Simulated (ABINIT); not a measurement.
SrTiO3 (Tausonite), treated twice.

```xyz
5
Lattice="3.9053 0.0000 0.0000 0.0000 3.9053 0.0000 0.0000 0.0000 3.9053" Properties=species:S:1:pos:R:3 pbc="T T T"
Sr    1.9526    1.9526    1.9526
Ti    0.0000    0.0000    0.0000
O     1.9526    0.0000    0.0000
O     0.0000    1.9526    0.0000
O     0.0000    0.0000    1.9526
```

The cell and positions come from the Crystallography Open Database and are kept as given unless a step says otherwise.

The first (ABINIT, G0W0 on PBE, norm-conserving files, 4×4×4 mesh, 176 bands, screening to 163.3 eV, Godby-Needs plasmon pole) moved the gap on the mesh from 1.91 eV to 3.47 eV.

Question: What gap does the second give (ABINIT, evGW on PBE, norm-conserving files, 4×4×4 mesh, 176 bands, screening to 163.3 eV, Godby-Needs plasmon pole, carried to self-consistency)?

4.56 eV, that is +1.08 eV from the first. Updating W too weakens the screening and widens the gap further.

The 4×4×4 mesh is coarse for this cell, which bears on the long-range parts of exchange and screening.

This is the ideal cubic cell; many perovskites, halides above all, are cubic only on average, and local tilts or off-centring can widen the gap.

Wall times in the study that this comes from, which may hold more runs than are used here (ABINIT, PBE, SrTiO3, 5 atoms, cutoff 38 Ha), all on 4 MPI ranks of Arm Neoverse V2, shared host:

| run | k-mesh | bands | screening cutoff | frequencies | runs | wall time |
| --- | --- | --- | --- | --- | --- | --- |
| SCF | 6×6×6 | – | – | – | 1 | 32 s |
| states at fixed density | 4×4×4 | 184 | – | – | 1 | 2.8 min |
| screening | 4×4×4 | 176 | 6 Ha | plasmon pole | 1 | 1.8 min |
| G0W0 self-energy | 4×4×4 | 176 | 6 Ha | plasmon pole | 1 | 18 s |
| screening, one cycle | 4×4×4 | 176 | 6 Ha | plasmon pole | 8 | 26 s to 1.7 min each |
| evGW self-energy, one cycle | 4×4×4 | 176 | 6 Ha | plasmon pole | 4 | 9 to 9.2 min each |

Each time is that of one step. Some steps read the files of earlier runs, which need not all be listed here.

[Paths, hosts, dates, memory and timing lines, banners, echoed tables and standing remarks are left out of the program output.]

[Logs are printed without paths, hosts, clocks, repeated set-up lines and the standing remarks that a program may print on its own settings, such as how far it seeks lower states.]

[Runs of the session that timed out or met a known fault of the program may be left out.]

[Hosts, paths, dates, database ids (printed as entryN), source tags and the programs' standing remarks are cut or masked in the printed files.]

[G0W0 gaps are taken among the corrected bands and points alone; a level outside them can change the order at an edge.]

[Where the unnamed code stands beside ABINIT at settings called matched, ABINIT's density can come from a denser mesh and the files from another edition; pairs whose starting gaps differed by over 0.03 eV were left out, so agreement reads better than it is.]
